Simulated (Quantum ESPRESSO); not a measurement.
## HfO2: tetragonal against fluorite under pressure

Which form of HfO2 has the lower enthalpy, and does pressure change the order? Both are relaxed at the same set pressures.

Calculated with Quantum ESPRESSO 7.5, PBEsol, GBRV 1.5 ultrasoft potentials, cutoff 680 eV, Fermi–Dirac smearing 0.02 eV, k-mesh 8×8×6, no spin polarisation, no spin-orbit coupling.

The fluorite cell takes smearing 0.02 eV and a 10×10×10 mesh.

Near zero pressure the tetragonal cell (P4_2/nmc, 6 atoms) is a = 3.5580 Å, b = 3.5580 Å, c = 5.1403 Å, α = 90.00°, β = 90.00°, γ = 90.00°; the fluorite cell (Fm-3m, 3 atoms) is a = 3.5562 Å, b = 3.5562 Å, c = 3.5562 Å, α = 60.00°, β = 60.00°, γ = 60.00°.

```
P (GPa)  V, tetragonal (Å³)  V, fluorite (Å³)  ΔE (meV)  ΔH = ΔE + PΔV (meV)
     −4              33.240            32.289      66.1                 89.9
      0              32.537            31.801      68.5                 68.5
      5              31.787            31.240      65.2                 48.2
     15              30.558            30.256      50.2                 22.0
     20              30.039            29.820      41.1                 13.8
     30              29.135            29.032      23.3                  3.9
```

Values are for a formula unit, differences are fluorite less tetragonal, and 1 GPa Å³ = 6.2415 meV. **Question.** Give ΔH at 10 GPa, a row left out above, and the pressure at which the two forms cross, if they do.

Least squares with ΔH = h0 + h1 P + h2 P² gives h0 = 69.8 meV, h1 = −4.30 meV/GPa and h2 = 0.071 meV/GPa². Since dH/dP = V, the slope should equal ΔV: −0.736 Å³ × 6.2415 = −4.60 meV/GPa at 0 GPa. At 10 GPa the fit gives 33.9 meV. The run itself gives 33.1 meV, so the estimate misses by 0.8 meV; the fitted rows themselves lie up to 1.9 meV off the law.

ΔH keeps its sign from -4 to 30 GPa, so the tetragonal form stays lower over the range; the fluorite form is denser and gains with pressure. This compares two forms alone, at zero temperature, without vibrations or barriers; other forms may lie lower. At this level the monoclinic form lies below both at 0 GPa. At this level the polar orthorhombic form lies below both at 0 GPa.

Wall times in the study that this comes from, which may hold more runs than are used here (Quantum ESPRESSO's pw.x, PBEsol, HfO2, cutoff 680.3 eV), on shared hosts:

| run | atoms | k-mesh | hardware | runs | wall time |
| --- | --- | --- | --- | --- | --- |
| cell relaxation | 6 | 8×8×6 | 8 MPI ranks of Arm Neoverse N1 | 1 | 61 s |
| cell relaxation, bands at fixed density and linear response | 6 | 8×8×6 | 8 MPI ranks of Arm Neoverse N1 | 7 | 5.5 to 8.3 min each |
| cell relaxation | 3 | 10×10×10 | 4 MPI ranks of Arm Neoverse V1 | 1 | 15 s |
| cell relaxation, bands at fixed density and linear response | 3 | 10×10×10 | 4 MPI ranks of Arm Neoverse V1 | 7 | 64 to 90 s each |
| cell relaxation and bands at fixed density | 12 | 6×6×6 | 8 MPI ranks of Arm Neoverse V1 | 1 | 4.1 min |
| cell relaxation and bands at fixed density | 12 | 6×6×6 | 8 MPI ranks of Arm Neoverse N1 | 1 | 5.9 min |

[Logs are printed without paths, hosts, clocks, repeated set-up lines and the standing remarks that a program may print on its own settings, such as how far it seeks lower states.]
